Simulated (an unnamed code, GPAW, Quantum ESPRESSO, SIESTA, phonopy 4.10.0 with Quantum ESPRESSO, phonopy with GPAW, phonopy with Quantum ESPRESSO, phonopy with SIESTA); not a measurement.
## AlP: vibrational entropy S against temperature, fitted and tested on a withheld row

The database entry behind the starting cell differs from later determinations by our own check (0.1 to 0.3 % short, probably kX units), so it need not match the best structure at ambient conditions.

System: AlP, 1 Al and 1 P in the cell, space group F-43m. Cell as run: a = 3.837, b = 3.837, c = 3.837 Å, angles 60.0, 60.0, 60.0°, 2 atoms.

Method: DFT LDA, scalar-relativistic, plane waves, PseudoDojo norm-conserving pseudopotentials (phonopy 4.10.0 with Quantum ESPRESSO 7.5). Settings shared by all rows: X LDA, P PseudoDojo norm-conserving, cutoff 36 Ry, smearing width 0.002 Ry, 4×4×4 k-mesh, own relaxed cell on, 2×2×2 supercell, displacement 0.03 Å, n displaced cells 2. These are harmonic frequencies at zero temperature: anharmonic shifts and linewidths and thermal expansion are left out. The q mesh stands for a supercell only 7.7 Å across, so branches between the solved wavevectors are rough.

Harmonic thermodynamic functions per atom, summed by phonopy over a mesh off the zone centre; melting is ignored.

Computed values, one withheld:

| temperature (K) | vibrational entropy S (J/mol-atom/K) |
| --- | --- |
| 0 | 0.00 |
| 50 | 1.43 |
| 100 | 5.32 |
| 200 | 14.00 |
| 300 | 21.61 |
| 400 | 27.78 |
| 500 | ? |
| 600 | 37.13 |
| 700 | 40.81 |
| 800 | 44.03 |
| 900 | 46.89 |
| 1000 | 49.46 |

Q: Fit the rows given and predict the vibrational entropy S at temperature = 500 K.

**Law.** At high temperature the harmonic entropy is S = 3R [ln(T/θ₀) + 1] + b/T², with kθ₀ the geometric mean of ħω, so S − 3R ln T is a straight line in 1/T² (3R = 24.943 J/(mol K), T in K). Only rows from 300 K up are used. In symbols, S − 3R ln T = c0 + c1 (10⁴/T²), with vibrational entropy S in J/mol-atom/K.

**Fit.** Least squares on 7 rows: the means are 0.0371096 for 10⁴/T² and -122.242 for S − 3R ln T; the sums about the means are Sxx = 0.00829651 and Sxy = 0.178933. So c1 = Sxy/Sxx = 21.5673 and c0 = -122.242 − c1 × 0.0371096 = -123.042.

| temperature (K) | 10⁴/T² | S − 3R ln T | computed | fit | computed − fit |
| --- | --- | --- | --- | --- | --- |
| 300 | 0.11111 | -120.6617 | 21.61 | 21.626 | -0.016 |
| 400 | 0.0625 | -121.6675 | 27.78 | 27.753 | 0.027 |
| 600 | 0.027778 | -122.4312 | 37.13 | 37.118 | 0.012 |
| 700 | 0.020408 | -122.5962 | 40.81 | 40.804 | 0.006 |
| 800 | 0.015625 | -122.7069 | 44.03 | 44.032 | -0.002 |
| 900 | 0.012346 | -122.7849 | 46.89 | 46.899 | -0.009 |
| 1000 | 0.01 | -122.8429 | 49.46 | 49.477 | -0.017 |

The intercept is 3R (1 − ln θ₀), so θ₀ = exp(1 − c0/3R) = 377 K, or 262 cm⁻¹.

**Prediction.** At temperature = 500 K, 10⁴/T² = 0.04, the fit gives S − 3R ln T = -122.1793, so the law predicts 32.834 J/mol-atom/K. The computed value is 32.85 J/mol-atom/K, 0.016 above the prediction (under 0.1 % of it). The row lies between fitted rows, so this is an interpolation.

Measured cost: 2.2 min on 4 threads of Arm Neoverse V2, shared host (Quantum ESPRESSO, forces on displaced supercells, LDA, AlP, 2 atoms in the unit cell, k-mesh 4×4×4, supercell 2×2×2).

[Hosts, paths, dates, database ids (printed as entryN), source tags and the programs' standing remarks are cut or masked in the printed files.]
